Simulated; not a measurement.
## CdS (Greenockite): lattice thermal conductivity, RTA xx against temperature, fitted and tested on a withheld row

The database entry behind the starting cell differs from later determinations by our own check (about 0.35 % long), so it need not match the best structure at ambient conditions.

System: CdS (Greenockite), 2 Cd and 2 S in the cell, space group P6_3mc. Cell as run: a = 4.074, b = 4.074, c = 6.638 Å, angles 90.0, 90.0, 120.0°, 4 atoms. From the study “Heat carried by phonons in CdS (Greenockite, P6_3mc)”.

Method: DFT LDA, scalar-relativistic, plane waves, PAW. Settings shared by all rows: cutoff 420 eV, 6×6×4 k-mesh, fixed occupations, third order supercell 3×3×2, pair cutoff 4.928 Å, distances inside cutoff 4, atoms in the supercell 72, q-mesh of the transport sums 15×15×7, isotopes natural, dipole term asked on, 3×3×2 supercell. The program's warnings: phonon interpolation lacks quadrupole term and rigid motions undeclared. A measured thermal conductivity near room temperature is 16 W/m/K (arXiv:1611.05714); the calculated 17.5 W/m/K differs by +9 %. Part of this agreement may be a cancellation, since four-phonon scattering and the shift of frequencies with temperature are both left out. The conductivities include the coherence part between close branches; the shares for grains, isotopes, branches and paths are of the relaxation-time populations alone. Cubic couplings among atoms farther apart than the pair cutoff are dropped, and neither the cutoff nor the q-mesh was shown to be converged here.

Results; the value marked ? is withheld:

```
temperature (K)  lattice thermal conductivity, RTA xx (W/m/K)
            100                                         46.27
            150                                         30.24
            200                                         22.65
            300                                         15.30
            400                                         11.65
            500                                             ?
            600                                          7.94
            800                                          6.05
```

Choose a law, fit it, and give the withheld lattice thermal conductivity, RTA xx (temperature = 500 K).

**Law.** When phonons scatter mainly on other phonons, their number grows with T and κ falls roughly as 1/T at high temperature, a straight line of ln κ against ln T. Only rows from 300 K up are used. In symbols, ln κ = c0 + c1 ln T, with lattice thermal conductivity, RTA xx in W/m/K.

**Fit.** Least squares on 4 rows: the means are 6.1942 for ln T and 2.2638 for ln κ; the sums about the means are Sxx = 0.563159 and Sxy = -0.532708. So c1 = Sxy/Sxx = -0.94593 and c0 = 2.2638 − c1 × 6.1942 = 8.1231.

```
temperature (K)    ln T    ln κ  computed     fit  computed − fit
            300  5.7038  2.7279     15.30  15.298           0.002
            400  5.9915  2.4553     11.65  11.653          -0.003
            600  6.3969  2.0719      7.94   7.941          -0.001
            800  6.6846  1.8001      6.05   6.049           0.001
```

The exponent is c1 = -0.946, against −1 for the simple law.

**Prediction.** At temperature = 500 K, ln T = 6.2146, the fit gives ln κ = 2.2445, so the law predicts 9.436 W/m/K. The computed value is 9.43 W/m/K, within one unit of its last digit of the prediction. The row lies between fitted rows, so this is an interpolation.

The run (finite-displacement phonons and thermal conductivity, LDA, CdS, 4 atoms in the unit cell, k-mesh 6×6×4, cutoff 420 eV, supercell 3×3×2, third-order supercell 3×3×2, dense mesh 15×15×7) took 5.8 min on 1 × NVIDIA GB200 with 18 threads of Arm Neoverse V2, shared host.

[Logs are printed without paths, hosts, clocks, repeated set-up lines and the standing remarks that a program may print on its own settings, such as how far it seeks lower states.]

[Hosts, paths, dates, database ids (printed as entryN), source tags and the programs' standing remarks are cut or masked in the printed files.]

[A step with changed settings may run another functional than the one named; its input shows which.]
